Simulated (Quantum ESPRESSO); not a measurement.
# ZnSe (Stilleite): pressure against volume, fitted and tested on a withheld row

System: ZnSe (Stilleite), 1 Zn and 1 Se in the cell, space group F-43m. From the study “ZnSe (Stilleite): phonon deformation potentials, worked out”.

Method: DFT LDA, scalar-relativistic, plane waves, JTH PAW pseudopotentials (Quantum ESPRESSO 7.5). Settings shared by all rows: cutoff 60 Ry, 8×8×8 k-mesh, fixed occupations, SCF threshold 1.00e-12 Ry.

Each row is one run; the cell is scaled evenly and the fractional positions agree within 0.0002.

Computed values, one withheld (times on 4 MPI ranks of Arm Neoverse V1, shared host):

```tsv
volume (Å³/atom)	pressure (GPa)	time
20.275	5.087	9.2 s
20.922	2.307	9.5 s
21.569	-0.046	10 s
22.216	?	9.3 s
22.863	-3.714	11 s
```

**Question.** What pressure should the row at volume = 22.216 Å³/atom hold? Fit a suitable law to the other rows.

**Law.** The bulk modulus is B = −dP/d ln V, and it changes with volume, so the pressure is fitted as a parabola in u = ln(V/21.569). In symbols, P = c0 + c1 u + c2 u², with pressure in GPa.

**Fit.** Least squares on 4 rows gives c0 = -0.052391, c1 = -72.621 and c2 = 168.099.

```tsv
volume (Å³/atom)	u	computed	fit	computed − fit
20.275	-0.061868	5.087	5.0840	0.0030
20.922	-0.030456	2.307	2.3153	-0.0083
21.569	0	-0.046	-0.0524	0.0064
22.863	0.058263	-3.714	-3.7129	-0.0011
```

At V = 21.569, where u = 0, the slope gives B = −dP/d ln V = 72.6 GPa. The fit crosses zero pressure at u = -7.2e-4, V = 21.55 Å³/atom.

**Prediction.** At volume = 22.216 Å³/atom, u = 0.029556, so the law predicts -2.0519 GPa. The computed value is -2.033 GPa, 0.0189 above the prediction (0.9 % of it). The row lies between fitted rows, so this is an interpolation.

[Host names and launcher messages were left out of these logs when they were recorded.]

[Logs are printed without paths, hosts, clocks, repeated set-up lines and the standing remarks that a program may print on its own settings, such as how far it seeks lower states.]

[Hosts, paths, dates, database ids (printed as entryN), source tags and the programs' standing remarks are cut or masked in the printed files.]
